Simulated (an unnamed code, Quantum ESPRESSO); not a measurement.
# SnO2 (P4_2/mnm): zone-centre phonons

Wanted: the vibrations of SnO2 (P4_2/mnm) at Γ, by two programs.

Method: DFT LDA, scalar-relativistic, plane waves, PseudoDojo norm-conserving pseudopotentials, in Quantum ESPRESSO 7.5.

## Step 1: Set-up

Symmetry: Pnnm, No. 58, orthorhombic system. Conventional cell: a = 4.788 Å, b = 4.867 Å, c = 3.241 Å, α = 90.00°, β = 90.00°, γ = 90.00°. Nearest to Sn lie 6 O at 2.09 to 2.10 Å. Nearest to O lie 3 Sn at 2.09 to 2.10 Å. Farther neighbours and most contacts between anions are not listed.

## Step 2: A first look

A cheap run with smearing and empty bands tells whether the crystal has a gap, which decides between fixed occupations and smearing later on.

Contents of probe.in:

```
 &control
    calculation='scf',
    prefix='x',
    outdir='./tmp',
    pseudo_dir='./pseudo',
    tprnfor=.true.,
    tstress=.true.,
    verbosity='high',
 /
 &system
    ibrav=8,
    celldm(1)=9.04801624,
    celldm(2)=1.01641143,
    celldm(3)=0.67687872,
    nat=6,
    ntyp=2,
    ecutwfc=84.0,
    occupations='smearing',
    smearing='gaussian',
    degauss=0.01,
 /
 &electrons
    conv_thr=1.0d-07,
    mixing_beta=0.7,
    electron_maxstep=100,
 /
ATOMIC_SPECIES
 Sn    118.7100  Sn.upf
 O      15.9990  O.upf
ATOMIC_POSITIONS crystal
 Sn     0.500000000   0.500000000   0.500000000
 Sn     0.000000000   0.000000000   0.000000000
 O      0.291855000   0.321042000   0.000000000
 O      0.791855000   0.178958000   0.500000000
 O      0.208145000   0.821042000   0.500000000
 O      0.708145000   0.678958000   0.000000000
K_POINTS automatic
 4 4 6 0 0 0
```

Run with:

```sh
OMP_NUM_THREADS=1 mpirun -n 4 pw.x -nk 4 -in probe.in > probe.out
```

Output:

```text
[banners, grids, parts of the stress and lines that vanish by symmetry left out]
Program PWSCF v.7.5
     bravais-lattice index     =            8
     lattice parameter (alat)  =       9.0480  a.u.
[...]
kinetic-energy cutoff     =      84.0000  Ry
     charge density cutoff     =     336.0000  Ry
     scf convergence threshold =      1.0E-07
[...]
Exchange-correlation= SLA  PW   NOGX NOGC
                           (   1   4   0   0   0   0   0)
[...]
8 Sym. Ops., with inversion, found ( 4 have fractional translation)
[...]
(     0          1          0      )
                  (     0          0          1      )
[...]
(  0.0000000  1.0000000  0.0000000 )
                  (  0.0000000  0.0000000  1.0000000 )
[...]
(     0         -1          0      )
[...]
number of k points=    36  Gaussian smearing, width (Ry)=  0.0100
[...]
End of self-consistent calculation
[...]
the Fermi energy is     8.8371 ev
!    total energy              =    -446.47776753 Ry
[...]
convergence has been achieved in   8 iterations
[...]
atom    1 type  1   force =     0.00000000    0.00000000   -0.00000000
     atom    2 type  1   force =     0.00000000    0.00000000    0.00000000
     atom    3 type  2   force =     0.00665710    0.00061776    0.00000000
     atom    4 type  2   force =     0.00665710   -0.00061776    0.00000000
     atom    5 type  2   force =    -0.00665710    0.00061776    0.00000000
     atom    6 type  2   force =    -0.00665710   -0.00061776   -0.00000000
[...]
Total force =     0.013371     Total SCF correction =     0.000091
[...]
total   stress  (Ry/bohr**3)                   (kbar)     P=     -108.27
[...]
XML data file, charge density, pseudopotentials, collected wavefunctions

   JOB DONE.
```

Elapsed: 16 s, on 4 MPI ranks of Intel Xeon 6975P-C (Granite Rapids), shared host.

This step gave:

```
volume per atom   : 12.59 Å³
pressure          : -10.83 GPa
gap on the k-mesh : 0.6714 eV
```

A gap of 0.67 eV opens on this mesh, so the crystal is taken as an insulator; the start stands at -11 GPa.

## Step 3: Relaxing the cell and atoms

The relaxation runs at a cutoff a fifth above that of the response, since stress converges more slowly with the basis than frequencies do. Forces and stress are brought to rest with tight thresholds.

Contents of relax.in:

```
 &control
    calculation='vc-relax',
    prefix='x',
    outdir='./tmp',
    pseudo_dir='./pseudo',
    tprnfor=.true.,
    tstress=.true.,
    forc_conv_thr=2.0d-05,
    etot_conv_thr=1.0d-07,
    nstep=40,
 /
 &system
    ibrav=8,
    celldm(1)=9.04801624,
    celldm(2)=1.01641143,
    celldm(3)=0.67687872,
    nat=6,
    ntyp=2,
    ecutwfc=101,
    occupations='fixed',
    nbnd=28,
 /
 &electrons
    conv_thr=1.0d-11,
    mixing_beta=0.7,
    electron_maxstep=100,
 /
 &ions
 /
 &cell
    press_conv_thr=0.2,
 /
ATOMIC_SPECIES
 Sn    118.7100  Sn.upf
 O      15.9990  O.upf
ATOMIC_POSITIONS crystal
 Sn     0.500000000   0.500000000   0.500000000
 Sn     0.000000000   0.000000000   0.000000000
 O      0.291855000   0.321042000   0.000000000
 O      0.791855000   0.178958000   0.500000000
 O      0.208145000   0.821042000   0.500000000
 O      0.708145000   0.678958000   0.000000000
K_POINTS automatic
 4 4 6 0 0 0
```

Run with:

```sh
OMP_NUM_THREADS=1 mpirun -n 4 pw.x -nk 4 -in relax.in > relax.out
```

Output:

```text
[banners, grids, parts of the stress and lines that vanish by symmetry left out]
[banner, memory and clock lines left out]
Program PWSCF v.7.5

[...]
kinetic-energy cutoff     =     101.0000  Ry
     charge density cutoff     =     404.0000  Ry
     scf convergence threshold =      1.0E-11
[...]
energy convergence thresh.=      1.0E-07
     force convergence thresh. =      2.0E-05
     press convergence thresh. =      2.0E-01
     Exchange-correlation= SLA  PW   NOGX NOGC
                           (   1   4   0   0   0   0   0)
[...]
8 Sym. Ops., with inversion, found ( 4 have fractional translation)
[...]
number of k points=    36
[...]
End of self-consistent calculation
[...]
highest occupied, lowest unoccupied level (ev):     8.5012    9.1725
!    total energy              =    -446.47785299 Ry
[...]
convergence has been achieved in  14 iterations
[...]
atom    1 type  1   force =     0.00000000    0.00000000   -0.00000000
     atom    2 type  1   force =     0.00000000    0.00000000    0.00000000
     atom    3 type  2   force =     0.00665601    0.00061416   -0.00000000
     atom    4 type  2   force =     0.00665601   -0.00061416   -0.00000000
     atom    5 type  2   force =    -0.00665601    0.00061416   -0.00000000
     atom    6 type  2   force =    -0.00665601   -0.00061416    0.00000000
     Total force =     0.013369     Total SCF correction =     0.000000
[...]
total   stress  (Ry/bohr**3)                   (kbar)     P=     -107.73
[...]
number of bfgs steps    =   0
[...]
CELL_PARAMETERS (alat=  9.04801624)
[...]
ATOMIC_POSITIONS (crystal)
Sn               0.5000000000        0.5000000000        0.5000000000
Sn               0.0000000000        0.0000000000        0.0000000000
O                0.2925906315        0.3211087824       -0.0000000000
O                0.7925906315        0.1788912176        0.5000000000
[...]
New effective cutoffs (rho, wfc):  420.32  105.17
[...]
End of self-consistent calculation
[...]
highest occupied, lowest unoccupied level (ev):     9.3675   10.6002
!    total energy              =    -446.48878535 Ry
[...]
convergence has been achieved in   8 iterations
[...]
atom    1 type  1   force =     0.00000000    0.00000000    0.00000000
     atom    2 type  1   force =     0.00000000    0.00000000    0.00000000
     atom    3 type  2   force =    -0.00221885   -0.00525055    0.00000000
     atom    4 type  2   force =    -0.00221885    0.00525055    0.00000000
     atom    5 type  2   force =     0.00221885   -0.00525055    0.00000000
     atom    6 type  2   force =     0.00221885    0.00525055    0.00000000
     Total force =     0.011400     Total SCF correction =     0.000000
[...]
total   stress  (Ry/bohr**3)                   (kbar)     P=       -2.81
[...]
number of bfgs steps    =   1
[...]
CELL_PARAMETERS (alat=  9.04801624)
[...]
ATOMIC_POSITIONS (crystal)
[...]
New effective cutoffs (rho, wfc):  420.61  105.15
[...]
End of self-consistent calculation
[...]
highest occupied, lowest unoccupied level (ev):     9.4082   10.6452
!    total energy              =    -446.48907372 Ry
[...]
convergence has been achieved in   7 iterations
[...]
atom    1 type  1   force =     0.00000000    0.00000000    0.00000000
     atom    2 type  1   force =     0.00000000    0.00000000   -0.00000000
[...]
total   stress  (Ry/bohr**3)                   (kbar)     P=        0.10
[...]
number of bfgs steps    =  13
[...]
highest occupied, lowest unoccupied level (ev):     9.4756   10.6009
!    total energy              =    -446.48991603 Ry
[...]
convergence has been achieved in   6 iterations
[...]
Total force =     0.000037     Total SCF correction =     0.000001
[...]
total   stress  (Ry/bohr**3)                   (kbar)     P=        0.00
[...]
number of bfgs steps    =  14
[...]
highest occupied, lowest unoccupied level (ev):     9.4756   10.6007
!    total energy              =    -446.48991611 Ry
[...]
convergence has been achieved in   6 iterations
[...]
Total force =     0.000077     Total SCF correction =     0.000000
[...]
total   stress  (Ry/bohr**3)                   (kbar)     P=       -0.02
[...]
number of bfgs steps    =  15
[...]
New effective cutoffs (rho, wfc):  428.40  107.10
[...]
highest occupied, lowest unoccupied level (ev):     9.4757   10.6007
!    total energy              =    -446.48991623 Ry
[...]
convergence has been achieved in   6 iterations
[...]
Total force =     0.000087     Total SCF correction =     0.000000
[...]
total   stress  (Ry/bohr**3)                   (kbar)     P=       -0.03
[...]
number of bfgs steps    =  16
[...]
CELL_PARAMETERS (alat=  9.04801624)
[...]
ATOMIC_POSITIONS (crystal)
[...]
New effective cutoffs (rho, wfc):  428.34  107.09
[...]
End of self-consistent calculation
[...]
highest occupied, lowest unoccupied level (ev):     9.4758   10.6009
!    total energy              =    -446.48991627 Ry
[...]
convergence has been achieved in   6 iterations
[...]
atom    5 type  2   force =    -0.00001984    0.00001275    0.00000000
     atom    6 type  2   force =    -0.00001984   -0.00001275    0.00000000
     Total force =     0.000047     Total SCF correction =     0.000000
[...]
total   stress  (Ry/bohr**3)                   (kbar)     P=       -0.01
[...]
bfgs converged in  18 scf cycles and  17 bfgs steps
[...]
End of BFGS Geometry Optimization
     Final enthalpy           =    -446.4899162677 Ry
     File ./tmp/x.bfgs deleted, as requested
[...]
CELL_PARAMETERS (alat=  9.04801624)
[...]
ATOMIC_POSITIONS (crystal)
[...]
O                0.1938218371        0.8062437870        0.5000000000
O                0.6938218371        0.6937562130        0.0000000000
[...]
Final scf calculation at the relaxed structure.
[...]
kinetic-energy cutoff     =     101.0000  Ry
     charge density cutoff     =     404.0000  Ry
     scf convergence threshold =      1.1E-13
[...]
press convergence thresh. =      2.0E-01
     Exchange-correlation= SLA  PW   NOGX NOGC
                           (   1   4   0   0   0   0   0)
[...]
8 Sym. Ops., with inversion, found ( 4 have fractional translation)
[...]
number of k points=    36
[...]
End of self-consistent calculation
[...]
highest occupied, lowest unoccupied level (ev):     9.4758   10.6009
!    total energy              =    -446.48990306 Ry
[...]
convergence has been achieved in  15 iterations
[...]
atom    1 type  1   force =     0.00000000    0.00000000   -0.00000000
     atom    2 type  1   force =     0.00000000    0.00000000   -0.00000000
     atom    3 type  2   force =     0.00001980    0.00001283    0.00000000
     atom    4 type  2   force =     0.00001980   -0.00001283    0.00000000
     atom    5 type  2   force =    -0.00001980    0.00001283    0.00000000
     atom    6 type  2   force =    -0.00001980   -0.00001283    0.00000000
     Total force =     0.000047     Total SCF correction =     0.000000
[...]
total   stress  (Ry/bohr**3)                   (kbar)     P=       -0.02
[...]
XML data file, charge density, pseudopotentials, collected wavefunctions
```

Wall time 5.4 min (4 MPI ranks); 22 min of CPU time.

The steps of the relaxation:

```tsv
step	energy less that of the first step (eV)	largest force (eV/Å)	volume (Å³)
1	0.0000	0.1719	75.52
2	-0.1487	0.1466	71.44
3	-0.1527	0.0870	71.27
4	-0.1548	0.0527	71.16
5	-0.1552	0.0563	71.13
6	-0.1558	0.0568	71.12
7	-0.1566	0.0508	71.13
8	-0.1577	0.0409	71.15
9	-0.1592	0.0339	71.18
10	-0.1610	0.0426	71.24
11	-0.1629	0.0600	71.30
12	-0.1637	0.0494	71.31
13	-0.1641	0.0198	71.30
14	-0.1641	0.0036	71.31
15	-0.1641	0.0005	71.31
16	-0.1641	0.0010	71.31
17	-0.1641	0.0011	71.31
18	-0.1641	0.0006	71.31
19	-0.1640	0.0006	71.31
```

```tsv
cell as run	before	after	change
a (Å)	4.788	4.724	-1.3 %
b (Å)	4.867	4.724	-2.9 %
c (Å)	3.241	3.195	-1.4 %
volume (Å³/atom)	12.59	11.88	-5.6 %
```

The atoms that moved most (Å, as changes of fractional coordinates times the final cell):

```tsv
atom	dx	dy	dz	length
O5	-0.068	-0.070	0.000	0.097
O6	-0.068	0.070	0.000	0.097
O3	0.068	-0.070	0.000	0.097
O4	0.068	0.070	0.000	0.097
```

Final coordinates:

```
Sn O
1.0
     4.72398    0.00000    0.00000
     0.00000    4.72402    0.00000
     0.00000    0.00000    3.19531
Sn O
2 4
Direct
  0.50000 0.50000 0.50000
  0.00000 0.00000 0.00000
  0.30618 0.30624 0.00000
  0.80618 0.19376 0.50000
  0.19382 0.80624 0.50000
  0.69382 0.69376 0.00000
```

The last row of the table of steps is pw.x's closing run on a basis chosen anew for the final cell, so its energy can jump.

Read from the output:

```yaml
volume_per_atom: 11.88 Å³
pressure: -0.002333 GPa
gap_on_the_k_mesh: 1.125 eV
```

The volume changes by -5.6 % from the cell with which this run began.

## Step 4: Ground state

Perturbation theory inherits every error of the wavefunctions, so the threshold is set near the limit of the arithmetic. With a gap, occupations are fixed, which also allows the response to an electric field.

Contents of scf.in:

```
 &control
    calculation='scf',
    prefix='x',
    outdir='./tmp',
    pseudo_dir='./pseudo',
    tprnfor=.true.,
    tstress=.true.,
 /
 &system
    ibrav=6,
    celldm(1)=8.92706434,
    celldm(3)=0.6764002,
    nat=6,
    ntyp=2,
    ecutwfc=84.0,
    occupations='fixed',
    nbnd=28,
 /
 &electrons
    conv_thr=1.0d-12,
    mixing_beta=0.7,
    electron_maxstep=100,
 /
ATOMIC_SPECIES
 Sn    118.7100  Sn.upf
 O      15.9990  O.upf
ATOMIC_POSITIONS crystal
 Sn     0.500000000   0.500000000   0.500000000
 Sn     0.000000000   0.000000000   0.000000000
 O      0.306210975   0.306210975   0.000000000
 O      0.806210975   0.193789025   0.500000000
 O      0.193789025   0.806210975   0.500000000
 O      0.693789025   0.693789025   0.000000000
K_POINTS automatic
 4 4 8 0 0 0
```

Run with:

```sh
OMP_NUM_THREADS=1 mpirun -n 4 pw.x -nk 4 -in scf.in > scf.out
```

Output:

```text
[banners, grids, parts of the stress and lines that vanish by symmetry left out]
[banner, memory and clock lines left out]
Program PWSCF v.7.5

[...]
kinetic-energy cutoff     =      84.0000  Ry
     charge density cutoff     =     336.0000  Ry
     scf convergence threshold =      1.0E-12
[...]
Exchange-correlation= SLA  PW   NOGX NOGC
                           (   1   4   0   0   0   0   0)
[...]
16 Sym. Ops., with inversion, found ( 8 have fractional translation)
[...]
number of k points=    30
[...]
End of self-consistent calculation
[...]
highest occupied, lowest unoccupied level (ev):     9.4756   10.6008
!    total energy              =    -446.48985959 Ry
[...]
convergence has been achieved in  14 iterations
[...]
atom    1 type  1   force =     0.00000000    0.00000000    0.00000000
     atom    2 type  1   force =     0.00000000    0.00000000    0.00000000
     atom    3 type  2   force =     0.00001218    0.00001218    0.00000000
     atom    4 type  2   force =     0.00001218   -0.00001218   -0.00000000
     atom    5 type  2   force =    -0.00001218    0.00001218   -0.00000000
     atom    6 type  2   force =    -0.00001218   -0.00001218    0.00000000
     Total force =     0.000034     Total SCF correction =     0.000000
[...]
total   stress  (Ry/bohr**3)                   (kbar)     P=       -0.36
[...]
XML data file, charge density, pseudopotentials, collected wavefunctions
```

The job ended after 19 s (4 MPI ranks; 74 s of CPU time).

Read from the output:

| Item | Value |
| --- | --- |
| pressure | -0.03633 GPa |

The cell stands at -0.036 GPa, close enough for phonons.

(Part 1 of 5 ends here.)

[Host names and launcher messages were left out of these logs when they were recorded.]

[Logs are printed without paths, hosts, clocks, repeated set-up lines and the standing remarks that a program may print on its own settings, such as how far it seeks lower states.]

[Hosts, paths, dates, database ids (printed as entryN), source tags and the programs' standing remarks are cut or masked in the printed files.]
